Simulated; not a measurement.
**AlN (F-43m): Nb_Al, q = 0**

How does the lattice of AlN (F-43m) respond to Nb_Al at charge 0, and which states lie at the filling edge? The model is a cell of 54 host atoms with 1 Al taken out and 1 Nb put in.

Main program and level: unnamed code; plane-wave PAW DFT, r2SCAN; relaxation and single points of a defect supercell.

### 1. The structure

The cell holds 54 atoms: 26 Al, 27 N and 1 Nb. Cell: a = 9.269 Å, b = 9.269 Å, c = 9.269 Å, α = 60.0°, β = 60.0°, γ = 60.0°. It derives from AlN (space group F-43m). Nearest the centre at fractional (0.333, 0.667, 0.667): Nb35 at 0.00 Å, N34 at 1.89 Å, N30 at 1.89 Å, N18 at 1.89 Å, N36 at 1.89 Å, Al23 at 3.09 Å, Al31 at 3.09 Å, Al5 at 3.09 Å.

As a file:

```xyz
54
Lattice="0.0000 6.5542 6.5542 6.5542 0.0000 6.5542 6.5542 6.5542 0.0000" Properties=species:S:1:pos:R:3 pbc="T T T"
Al    0.0000    0.0000    0.0000
N     1.0924    1.0924    1.0924
Al    2.1847    2.1847    0.0000
N     3.2771    3.2771    1.0924
Al    4.3695    4.3695    0.0000
N     5.4618    5.4618    1.0924
Al    2.1847    0.0000    2.1847
N     3.2771    1.0924    3.2771
Al    4.3695    2.1847    2.1847
N     5.4618    3.2771    3.2771
Al    6.5542    4.3695    2.1847
N     7.6466    5.4618    3.2771
Al    4.3695    0.0000    4.3695
N     5.4618    1.0924    5.4618
Al    6.5542    2.1847    4.3695
N     7.6466    3.2771    5.4618
Al    8.7389    4.3695    4.3695
N     9.8313    5.4618    5.4618
Al    0.0000    2.1847    2.1847
N     1.0924    3.2771    3.2771
Al    2.1847    4.3695    2.1847
N     3.2771    5.4618    3.2771
Al    4.3695    6.5542    2.1847
N     5.4618    7.6466    3.2771
Al    2.1847    2.1847    4.3695
N     3.2771    3.2771    5.4618
Al    4.3695    4.3695    4.3695
N     5.4618    5.4618    5.4618
Al    6.5542    6.5542    4.3695
N     7.6466    7.6466    5.4618
Al    4.3695    2.1847    6.5542
N     5.4618    3.2771    7.6466
Al    6.5542    4.3695    6.5542
N     7.6466    5.4618    7.6466
Nb    8.7389    6.5542    6.5542
N     9.8313    7.6466    7.6466
Al    0.0000    4.3695    4.3695
N     1.0924    5.4618    5.4618
Al    2.1847    6.5542    4.3695
N     3.2771    7.6466    5.4618
Al    4.3695    8.7389    4.3695
N     5.4618    9.8313    5.4618
Al    2.1847    4.3695    6.5542
N     3.2771    5.4618    7.6466
Al    4.3695    6.5542    6.5542
N     5.4618    7.6466    7.6466
Al    6.5542    8.7389    6.5542
N     7.6466    9.8313    7.6466
Al    4.3695    4.3695    8.7389
N     5.4618    5.4618    9.8313
Al    6.5542    6.5542    8.7389
N     7.6466    7.6466    9.8313
Al    8.7389    8.7389    8.7389
N     9.8313    9.8313    9.8313
```

Known beforehand: the electronic dielectric constant, 4.64, and the static one, 8.51, computed on the host (DFPT, PBEsol, on the r2SCAN cell), and a cell off the functional's own equilibrium shifts the ionic part.

The cell's shortest repeat is 9.3 Å.

Spin is on, and the cell's moment is fixed at 2 μB.

### 2. Geometry, r2SCAN

Each atom starts 0.05 Å or so off its site in a random direction: a symmetric start keeps its symmetry, and would miss off-centre moves and Jahn–Teller distortions. Forces are taken at one point at (¼, ¼, ¼). The moment is locked at 2 μB to get this spin state; other moments, where tried, are runs of their own.

The input, q0_M2.relax/input.yaml:

```yaml
crystal:
  lattice:
    - [0.0, 6.55418986, 6.55418986]
    - [6.55418986, 0.0, 6.55418986]
    - [6.55418986, 6.55418986, 0.0]
  atoms:
    - { symbol: Al, position: [0.0, 0.0, 0.0] }
    - { symbol: "N", position: [0.08333333, 0.08333333, 0.08333333] }
    - { symbol: Al, position: [0.0, 0.0, 0.33333333] }
    - { symbol: "N", position: [0.08333333, 0.08333333, 0.41666667] }
    - { symbol: Al, position: [0.0, 0.0, 0.66666667] }
    - { symbol: "N", position: [0.08333333, 0.08333333, 0.75] }
    - { symbol: Al, position: [0.0, 0.33333333, 0.0] }
    - { symbol: "N", position: [0.08333333, 0.41666667, 0.08333333] }
    - { symbol: Al, position: [0.0, 0.33333333, 0.33333333] }
    - { symbol: "N", position: [0.08333333, 0.41666667, 0.41666667] }
    - { symbol: Al, position: [0.0, 0.33333333, 0.66666667] }
    - { symbol: "N", position: [0.08333333, 0.41666667, 0.75] }
    - { symbol: Al, position: [0.0, 0.66666667, 0.0] }
    - { symbol: "N", position: [0.08333333, 0.75, 0.08333333] }
    - { symbol: Al, position: [0.0, 0.66666667, 0.33333333] }
    - { symbol: "N", position: [0.08333333, 0.75, 0.41666667] }
    - { symbol: Al, position: [0.0, 0.66666667, 0.66666667] }
    - { symbol: "N", position: [0.08333333, 0.75, 0.75] }
    - { symbol: Al, position: [0.33333333, 0.0, 0.0] }
    - { symbol: "N", position: [0.41666667, 0.08333333, 0.08333333] }
    - { symbol: Al, position: [0.33333333, 0.0, 0.33333333] }
    - { symbol: "N", position: [0.41666667, 0.08333333, 0.41666667] }
    - { symbol: Al, position: [0.33333333, 0.0, 0.66666667] }
    - { symbol: "N", position: [0.41666667, 0.08333333, 0.75] }
    - { symbol: Al, position: [0.33333333, 0.33333333, 0.0] }
    - { symbol: "N", position: [0.41666667, 0.41666667, 0.08333333] }
    - { symbol: Al, position: [0.33333333, 0.33333333, 0.33333333] }
    - { symbol: "N", position: [0.41666667, 0.41666667, 0.41666667] }
    - { symbol: Al, position: [0.33333333, 0.33333333, 0.66666667] }
    - { symbol: "N", position: [0.41666667, 0.41666667, 0.75] }
    - { symbol: Al, position: [0.33333333, 0.66666667, 0.0] }
    - { symbol: "N", position: [0.41666667, 0.75, 0.08333333] }
    - { symbol: Al, position: [0.33333333, 0.66666667, 0.33333333] }
    - { symbol: "N", position: [0.41666667, 0.75, 0.41666667] }
    - { symbol: Nb, position: [0.33333333, 0.66666667, 0.66666667], spin: 2.0 }
    - { symbol: "N", position: [0.41666667, 0.75, 0.75] }
    - { symbol: Al, position: [0.66666667, 0.0, 0.0] }
    - { symbol: "N", position: [0.75, 0.08333333, 0.08333333] }
    - { symbol: Al, position: [0.66666667, 0.0, 0.33333333] }
    - { symbol: "N", position: [0.75, 0.08333333, 0.41666667] }
    - { symbol: Al, position: [0.66666667, 0.0, 0.66666667] }
    - { symbol: "N", position: [0.75, 0.08333333, 0.75] }
    - { symbol: Al, position: [0.66666667, 0.33333333, 0.0] }
    - { symbol: "N", position: [0.75, 0.41666667, 0.08333333] }
    - { symbol: Al, position: [0.66666667, 0.33333333, 0.33333333] }
    - { symbol: "N", position: [0.75, 0.41666667, 0.41666667] }
    - { symbol: Al, position: [0.66666667, 0.33333333, 0.66666667] }
    - { symbol: "N", position: [0.75, 0.41666667, 0.75] }
    - { symbol: Al, position: [0.66666667, 0.66666667, 0.0] }
    - { symbol: "N", position: [0.75, 0.75, 0.08333333] }
    - { symbol: Al, position: [0.66666667, 0.66666667, 0.33333333] }
    - { symbol: "N", position: [0.75, 0.75, 0.41666667] }
    - { symbol: Al, position: [0.66666667, 0.66666667, 0.66666667] }
    - { symbol: "N", position: [0.75, 0.75, 0.75] }
  host:
    repeats: [3, 3, 3]
    atoms:
      - { symbol: Al, position: [0.0, 0.0, 0.0] }
      - { symbol: "N", position: [0.25, 0.25, 0.25] }
basis:
  ecutwfc: 500
  xc_grid: 2
hamiltonian:
  xc: r2scan
  pseudopotentials: { kind: paw, paw: { folder: soft_1 } }
kpoints:
  mp_grid: { grid: [1, 1, 1], shift: [0.25, 0.25, 0.25] }
magnetization:
  spin_polarized: true
  initial_magnetization: 2
  spin_locking: { lock_magnetization: hard }
scf:
  occupations: { method: fixed }
  max_iter: 80
output:
  forces: true
  charged_corrections:
    epsilon: 4.64
    static_epsilon: 8.51
    defect_position: [0.333333, 0.666667, 0.666667]
relax:
  f_tol: 0.02
  max_steps: 80
  random_displacement: { amplitude: 0.05, seed: 3542 }
checkpoint:
  write: "../q0_M2.relax.run"
  compress: false
  write_wavefunctions: true
  write_every: 100000
```

On the command line:

```console
$ dft run input.yaml --threads 4 --pin off --max-ram 7536MiB --backend cpu --events-out ev --progress --plain --runs-dir out
```

Numbers of over 12 decimals in the logs are rounded to 6 here.

The log of the run:

```text
[... repeated set-up lines and file paths are left out, and long positions are rounded to six places ...]
Warning: This run holds its total moment fixed (magnetization.spin_locking.lock_magnetization: hard) and mixes its density by anderson or broyden (scf.mixing.algorithm, typed or taken by auto). [...]
Engine: dft, aarch64-unknown-linux-gnu
Pseudopotentials: kind: paw
Pseudopotential: Al, paw, valence charge 3, recommended cutoff 500 eV (meta_gga), soft_1/Al.paw
Pseudopotential: N, paw, valence charge 5, recommended cutoff 500 eV (meta_gga), soft_1/N.paw
Pseudopotential: Nb, paw, valence charge 13, recommended cutoff 500 eV (meta_gga), soft_1/Nb.paw
Functional definition: r2SCAN
  parameter k0 = 0.174
  parameter k1 = 0.065
  parameter a1 = 4.9479
  exchange = r2scan_x(k0 = k0, k1 = k1, a1 = a1)
  correlation = r2scan_c
Crystal: 54 atoms, lattice volume = 563.102 Å³
Basis set: ecut = 500 eV, 14331 PW (Γ), exchange–correlation on 144×144×144 points (8 copies of the dense FFT grid, shifted against one another)
Bands: 168, of which v1, the nominal top of the filled ones, is band 113 counted from 1 (112 counted from 0)
Symmetry: 1 space group operations
k-points: 1
Non-local potential: Al, projectors of the file, l = 0: 2, l = 1: 2, l = 2: 1
Non-local potential: N, projectors of the file, l = 0: 2, l = 1: 2, l = 2: 1
Non-local potential: Nb, projectors of the file, l = 0: 3, l = 1: 2, l = 2: 2, l = 3: 1
PAW form: soft (Blöchl's): semilocal exchange-correlation on the pseudo side does not see the compensation charge
PAW frozen core: Al, regenerated for the run's functional (the file was generated under x = pbe(κ = 0.804, μ = 0.219515), c = pbe(β = 0.066725))
PAW frozen core: N, regenerated for the run's functional (the file was generated under x = pbe(κ = 0.804, μ = 0.219515), c = pbe(β = 0.066725))
PAW frozen core: Nb, regenerated for the run's functional (the file was generated under x = pbe(κ = 0.804, μ = 0.219515), c = pbe(β = 0.066725))
PAW one-centre angular grid: Al, 302 points (default); XC on 160 Gauss nodes
PAW one-centre angular grid: N, 302 points (default); XC on 160 Gauss nodes
PAW one-centre angular grid: Nb, 590 points (default); XC on 160 Gauss nodes
Initial density: superposition of atomic densities (chi_scale 0.1, normalization cell, long waves kept (reshape's long-wave potential 0.20 eV rms))
Starting moments: Σ|m| = 2 μB on 1 of 54 sites
Initial wavefunctions: pseudopotential atomic-orbital guess
Functional: x = r2scan, c = r2scan; τ floored in thin density (d = 2e-4 eV/Å³)
SCF iter   1: F=—  HF=-29109.907208 eV  |F-HF|=—  |Δ(HF+E_count)|=         —  Δρ=6.84e-2 (↑6.78e-2 ↓6.84e-2)  dr2=1.29e2  dr2_τ=3.78e0  dr2_m=4.66e-1  M=2.000 μB ∫|m|=2.099 μB  β_m=1.20  ethr=3.10e-3  ⟨swp⟩=4.0  Hψ=1090  notcnv=0  defer=101
preconditioner: auto → Resta (q_TF=auto, 2.343 Å⁻¹)  ε∞=3.4  [insulator: Δε(μ)=0.702 eV  Ē_g=14.930 eV  n_scr=112 (ndim 8)  ℏωp=23.1 eV  f_vac=0.000  ε∞_Penn≈3.4]
spin=Collinear: Resta preconditioning applied to the charge; magnetization (m = ρ↑ − ρ↓) channel mixes plain (no charge-response kernel on spin).
SCF iter   2: F=—  HF=-29085.392422 eV  |F-HF|=—  |Δ(HF+E_count)|=    2.45e1  Δρ=3.56e-2 (↑3.55e-2 ↓3.56e-2)  dr2=3.65e1  dr2_τ=2.82e-1  dr2_m=2.15e-3  M=2.000 μB ∫|m|=2.131 μB  β_m=1.20  ethr=3.10e-3  ⟨swp⟩=3.0  Hψ=592  notcnv=0  defer=104  κ⁻¹=1.0e0(r=1)
SCF iter   3: F=—  HF=-29081.049011 eV  |F-HF|=—  |Δ(HF+E_count)|=    4.34e0  Δρ=1.77e-2 (↑1.76e-2 ↓1.77e-2)  dr2=4.30e0  dr2_τ=5.03e-2  dr2_m=2.08e-2  M=2.000 μB ∫|m|=2.127 μB  β_m=1.20  ethr=3.10e-3  ⟨swp⟩=3.0  Hψ=467  notcnv=0  defer=106  κ⁻¹=7.0e-2(r=2)
SCF iter   4: F=—  HF=-29081.642733 eV  |F-HF|=—  |Δ(HF+E_count)|=   5.94e-1  Δρ=1.22e-2 (↑1.22e-2 ↓1.20e-2)  dr2=1.70e0  dr2_τ=2.46e-2  dr2_m=3.36e-3  M=2.000 μB ∫|m|=2.154 μB  β_m=1.20  ethr=1.90e-3  ⟨swp⟩=2.0  Hψ=364  notcnv=0  defer=103  κ⁻¹=6.3e-3(r=3)
SCF iter   5: F=—  HF=-29081.721851 eV  |F-HF|=—  |Δ(HF+E_count)|=   7.91e-2  Δρ=3.51e-3 (↑3.51e-3 ↓3.50e-3)  dr2=1.52e-1  dr2_τ=7.57e-3  dr2_m=1.34e-2  M=2.000 μB ∫|m|=2.197 μB  β_m=1.20  ethr=7.50e-4  ⟨swp⟩=3.5  Hψ=474  notcnv=0  defer=106  κ⁻¹=2.9e-3(r=4)
SCF iter   6: F=—  HF=-29081.793759 eV  |F-HF|=—  |Δ(HF+E_count)|=   7.19e-2  Δρ=2.02e-3 (↑2.02e-3 ↓1.31e-3)  dr2=7.43e-2  dr2_τ=1.45e-3  dr2_m=5.25e-3  M=2.000 μB ∫|m|=2.175 μB  β_m=1.20  ethr=6.70e-5  ⟨swp⟩=2.0  Hψ=587  notcnv=0  defer=105  κ⁻¹=3.5e-4(r=5)
SCF iter   7: F=—  HF=-29081.801419 eV  |F-HF|=—  |Δ(HF+E_count)|=   7.66e-3  Δρ=9.40e-4 (↑9.40e-4 ↓6.85e-4)  dr2=1.14e-2  dr2_τ=1.86e-4  dr2_m=5.04e-4  M=2.000 μB ∫|m|=2.160 μB  β_m=1.20  ethr=3.29e-5  ⟨swp⟩=3.0  Hψ=476  notcnv=0  defer=106  κ⁻¹=5.1e-5(r=6)
SCF iter   8: F=—  HF=-29081.803086 eV  |F-HF|=—  |Δ(HF+E_count)|=   1.67e-3  Δρ=4.70e-4 (↑4.60e-4 ↓4.70e-4)  dr2=2.60e-3  dr2_τ=4.22e-5  dr2_m=8.65e-6  M=2.000 μB ∫|m|=2.154 μB  β_m=1.20  ethr=5.06e-6  ⟨swp⟩=3.0  Hψ=477  notcnv=0  defer=106  κ⁻¹=1.3e-5(r=7)
SCF iter   9: F=—  HF=-29081.803590 eV  |F-HF|=—  |Δ(HF+E_count)|=   5.04e-4  Δρ=1.78e-4 (↑1.76e-4 ↓1.78e-4)  dr2=4.08e-4  dr2_τ=5.88e-6  dr2_m=9.61e-6  M=2.000 μB ∫|m|=2.152 μB  β_m=1.20  ethr=1.15e-6  ⟨swp⟩=2.0  Hψ=564  notcnv=0  defer=106  κ⁻¹=3.5e-6(r=8)
[...]
relax step   5: F+E_penalty+E_count = -29084.50823189 eV  Δ(F+E_penalty+E_count) = +1.487e-2 eV  max|allowed force component| = 3.717e-1 eV/Å  Δτ_max = 0.1395 Å  (10 SCF iters, dr2 threshold 2.11e-6 eV, rejected (line search))
relax step   6: F+E_penalty+E_count = -29084.53460347 eV  Δ(F+E_penalty+E_count) = -1.150e-2 eV  max|allowed force component| = 5.276e-2 eV/Å  Δτ_max = 0.0341 Å  (11 SCF iters, accepted)
relax step   7: F+E_penalty+E_count = -29084.53531865 eV  Δ(F+E_penalty+E_count) = -7.152e-4 eV  max|allowed force component| = 5.955e-2 eV/Å  Δτ_max = 0.0779 Å  (11 SCF iters, accepted)
relax step   8: F+E_penalty+E_count = -29084.53344573 eV  Δ(F+E_penalty+E_count) = +1.873e-3 eV  max|allowed force component| = 7.126e-2 eV/Å  Δτ_max = 0.0202 Å  (9 SCF iters, rejected (line search))
[...]
relax step   9: F+E_penalty+E_count = -29084.53674592 eV  Δ(F+E_penalty+E_count) = -1.427e-3 eV  max|allowed force component| = 1.580e-2 eV/Å  Δτ_max = 0.0098 Å  (9 SCF iters, accepted)
NSCF: frozen V_eff on 1 k-points
the band table was solved once a step of the walk had ended and its energy, with any forces and stress, was formed, with the checks that follow a solve (1914 applications of the Hamiltonian). They found nothing against the state; [...]
iter 1 solved again at ethr=1.05e-11 eV; its pass at ethr=3.10e-3 eV (dr2=2.37e-8 eV) is discarded
SCF iter   1: F=—  HF=-29084.536746 eV  |F-HF|=—  |Δ(HF+E_count)|=         —  Δρ=1.46e-6 (↑1.46e-6 ↓1.38e-6)  dr2=2.37e-8  dr2_τ=3.15e-10  dr2_m=1.12e-10  M=2.000 μB ∫|m|=2.154 μB  β_m=1.20  ethr=1.05e-11  ⟨swp⟩=1.0  Hψ=940  notcnv=0
SCF iter   2: F=-29084.536746 eV  HF=-29084.536746 eV  |F-HF|=7.02e-9  |Δ(HF+E_count)|=   5.69e-9  Δρ=1.06e-6 (↑1.06e-6 ↓1.04e-6)  dr2=1.33e-8  dr2_τ=1.61e-10  dr2_m=6.45e-12  M=2.000 μB ∫|m|=2.154 μB  ethr=1.05e-11  ⟨swp⟩=2.5  Hψ=572  notcnv=0
SCF 10 converged in 2 iterations: F = -29084.536746 eV  dr2 = 1.33e-8
NSCF: frozen V_eff on 1 k-points
the band table was solved once a step of the walk had ended and its energy, with any forces and stress, was formed, with the checks that follow a solve (1323 applications of the Hamiltonian). They found nothing against the state; [...]
SCF converged after 2 iterations
Stability not checked: this state was not tested for a lower state beside it, because the mixer in use, unlike msr1, does not test its closes by its own steps (another_mixer; see scf.mixing.algorithm and scf.lower_state_search)
Magnetization: 2.0000 μB (114.0000 up, 112.0000 down)
Absolute magnetization: 2.1587 μB (∫|ρ↑−ρ↓|, with the PAW one-centre terms)
Spin contamination: 0.0079 ħ² per cell (⟨S²⟩ above its minimum at these occupations)
Per-site moments (μB) at R_I (Å): [(0.000232023, 0.779717), (-1.9801522123322935e-5, 0.780067), (0.000227435, 0.780086), [... 51 left out ...]
Free energy (F): -29084.536746 eV
Harris-Foulkes:  -29084.536746 eV  (|F-HF|=7.02e-9)
Internal energy: -29084.536746 eV  (E = F + TS)
E sigma→0 (E₀):  -29084.536746 eV
Fermi energy:    10.651321 (↑ 10.651321, ↓ 7.004038) eV
--- Per-component energies (eV) ---
  E_band       = 193.420802
  E_kinetic    = 4627.751205
  E_local      = -6929.931991  (includes V_loc(G=0)·N_el)
  E_nonlocal   = 1266.483141
  E_hartree    = 2603.569737
  E_xc         = -2726.494809
  E_vxc        = -3375.549851  (∫ρ·V_xc dr)
  E_paw        = -18962.253355  (= ΣΔE_a)
  E_vpaw       = -784.650524  (= ΣTr[D̂ρ^β])
  E_aug_tail   = -0.000131  (compensation charges beyond the density's cutoff)
  E_vtau       = 182.179421  (kinetic-family band-sum trace: ∫τ·v_τ [+ j·A + Jᵃ·Aᵃ] dr)
  E_ewald      = -8961.107052
  E_core_change = -2.553490  (= ΣΔE_core)
  E_smearing   = -0.000000  (= −TS)
  E_closure    = 0.000000  (closes the sum)
  Σ components = -29084.536746   (vs F -29084.536746, Δ=0.00e0)
--- Forces (eV/Å), atoms counted from 1 ---
  atom   1  Al    -0.00357174    -0.00106015    -0.00217483
  atom   2  N      0.00031570     0.00169112     0.00096055
  [... 2 atoms left out ...]
  atom   5  Al    -0.00165745    -0.00110967    -0.00628214
  [... 7 atoms left out ...]
  atom  13  Al    -0.00705496    -0.00344058     0.00212116
  [... 4 atoms left out ...]
  atom  18  N     -0.00691988    -0.00318794    -0.00331732
  [... 4 atoms left out ...]
  atom  23  Al     0.01585450    -0.00573422     0.00929695
  [... 6 atoms left out ...]
  atom  30  N      0.00084638     0.00100190    -0.00160878
  atom  31  Al     0.01248645     0.00772058    -0.00742001
  [... 2 atoms left out ...]
  atom  34  N      0.00198809    -0.00529365    -0.00042407
  atom  35  Nb     0.00390413     0.00131643    -0.00554245
  atom  36  N      0.00038305     0.00988802     0.00587193
  [... 16 atoms left out ...]
  atom  53  Al    -0.00671300     0.01183877     0.01095449
  [... 1 atom left out ...]
  max |Σ_I F_I| component: 1.12e-2 eV/Å
--- Band table (eV) ---
  k-point 0 ↑: bands = ["-46.7478", "-22.4748", "-22.4643", "-22.4590", [... 160 left out ...] "18.4605", "18.6215", "18.6337", "18.6428"]
  k-point 0 ↓: bands = ["-45.6882", "-21.3302", "-21.2287", "-21.1118", [... 160 left out ...] "18.5368", "18.6857", "18.6929", "18.7013"]
--- Relaxed structure (9 steps of the walk, 7 accepted, 0 SCFs on fresh bases) ---
  F+E_penalty+E_count = -29084.53674592 eV   max|allowed force component| = 1.580e-2 eV/Å
  atoms:
    - { symbol: Al, position: [0.000288, 0.000243, -0.000783] }
    - { symbol: N, position: [0.083662, 0.083969, 0.082961] }
    [... 2 atoms left out ...]
    - { symbol: Al, position: [-0.004770, 0.004960, 0.666535] }
    [... 7 atoms left out ...]
    - { symbol: Al, position: [-0.004955, 0.667601, 0.004169] }
    [... 4 atoms left out ...]
    - { symbol: N, position: [0.058570, 0.759070, 0.758129] }
    [... 4 atoms left out ...]
    - { symbol: Al, position: [0.334176, 0.001817, 0.665907] }
    [... 6 atoms left out ...]
    - { symbol: N, position: [0.425484, 0.393750, 0.757196] }
    - { symbol: Al, position: [0.334209, 0.667029, 0.000775] }
    [... 2 atoms left out ...]
    - { symbol: N, position: [0.425210, 0.757855, 0.394037] }
    - { symbol: Nb, position: [0.327475, 0.664652, 0.666060] }
    - { symbol: N, position: [0.423264, 0.756221, 0.754882] }
    [... 16 atoms left out ...]
    - { symbol: Al, position: [0.668570, 0.667146, 0.666030] }
    [... 1 atom left out ...]
```

Run time: 3.3 min. Hardware: 4 threads of Arm Neoverse V1, shared host; peak memory 1.9 GiB; 13 min of CPU time.

Step by step:

```csv
step,energy less that of the first step (eV),largest force component (eV/Å)
1,0.0000,3.4903
2,-2.1310,1.1889
3,-2.5719,1.6834
4,-2.7193,0.1835
5,-2.7044,0.3717
6,-2.7308,0.0528
7,-2.7315,0.0596
8,-2.7296,0.0713
9,-2.7329,0.0158
```

Relaxation steps 5, 8 were tried and not accepted.

The atoms that moved most (Å, from the sites as typed, ahead of the random displacement, the mean shift of all atoms taken out):

```csv
atom,dx,dy,dz,length
N18,0.115,-0.107,-0.106,0.190
N30,-0.100,0.107,-0.096,0.175
N34,-0.094,-0.090,0.104,0.167
N36,0.075,0.078,0.081,0.135
Nb35,-0.015,-0.040,-0.055,0.069
Al17,0.010,-0.038,-0.035,0.053
Al13,0.036,-0.003,-0.030,0.047
Al5,0.034,-0.030,-0.002,0.046
```

The largest force component ends at 0.0158 eV/Å, within the tolerance of 0.02 eV/Å. The energy fell by 2.73 eV, counted from the randomly displaced start.

Neighbours of Nb35 at the end:

```csv
atom,distance (Å)
N18,2.036
N30,2.052
N34,2.060
N36,2.090
Al17,3.075
Al29,3.085
Al33,3.090
Al13,3.108
Al5,3.118
Al25,3.118
Al21,3.134
Al31,3.145
Al47,3.146
Al51,3.153
Al23,3.156
```

[end of part 1 of 2]

[Logs are printed without paths, hosts, clocks, repeated set-up lines and the standing remarks that a program may print on its own settings, such as how far it seeks lower states.]

[Hosts, paths, dates, database ids (printed as entryN), source tags and the programs' standing remarks are cut or masked in the printed files.]

[A defect's name tells the site on which it was built; relaxed atoms can leave that site.]

[For some hosts the program warned that the k-mesh of the response run may be too coarse for force constants and the static dielectric constant; such warnings are not shown here.]
